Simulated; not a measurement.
All by the program, PBE, independent particles, without spin-orbit coupling, without spin polarisation; meshes and broadenings differ.

**Question.** Order these by Drude plasma energy along the first axis, lowest first.
A. SiMo3 (Pm-3n), 14.6 Å³ an atom
B. ZrSi2 (Cmcm), 16.7 Å³ an atom
C. ZrC (Fm-3m), 13.2 Å³ an atom
D. CoSi2 (Fm-3m), 12.8 Å³ an atom

**Answer.** C (3.21 eV), B (3.87 eV), A (5.70 eV), D (6.31 eV).

For reference: ZrSi2, a metal, with a Drude term, main peak of the conductivity above 1 eV at 5.18 eV; SiMo3, a metal, with a Drude term, main peak of the conductivity above 1 eV at 3.98 eV; ZrC, a metal, with a Drude term, main peak of the conductivity above 1 eV at 7.65 eV; CoSi2, a metal, with a Drude term, main peak of the conductivity above 1 eV at 5.39 eV.

Measured cost of this study's runs, whether or not they are used above (cutoff 420 eV), on shared hosts:

| run | level | formula | atoms | k-mesh | dense mesh | hardware | wall time |
| --- | --- | --- | --- | --- | --- | --- | --- |
| SCF and bands | PBE | ZrSi2 | 6 | 6×6×6 | – | 4 threads of Arm Neoverse V1 | 4.9 s |
| SCF and optical response | PBE | ZrSi2 | 6 | 6×6×6 | 6×6×6 | 4 threads of Arm Neoverse V1 | 3.4 min |
| SCF and bands | PBE | SiMo3 | 8 | 5×5×5 | – | 4 threads of Arm Neoverse V2 | 3.2 s |
| SCF and optical response | PBE | SiMo3 | 8 | 5×5×5 | 6×6×6 | 4 threads of Arm Neoverse V2 | 68 s |
| SCF and bands | PBE | ZrC | 2 | 8×8×8 | – | 4 threads of Arm Neoverse V1 | 3.6 s |
| SCF and optical response | PBE | ZrC | 2 | 11×11×11 | 12×12×12 | 4 threads of Arm Neoverse V1 | 7.6 s |
| SCF and bands | PBE, spin-polarised | CoSi2 | 3 | 7×7×7 | – | 2 threads of Arm Neoverse V2 | 3.1 s |
| SCF and optical response | PBE | CoSi2 | 3 | 10×10×10 | 13×13×13 | 2 threads of Arm Neoverse V2 | 35 s |
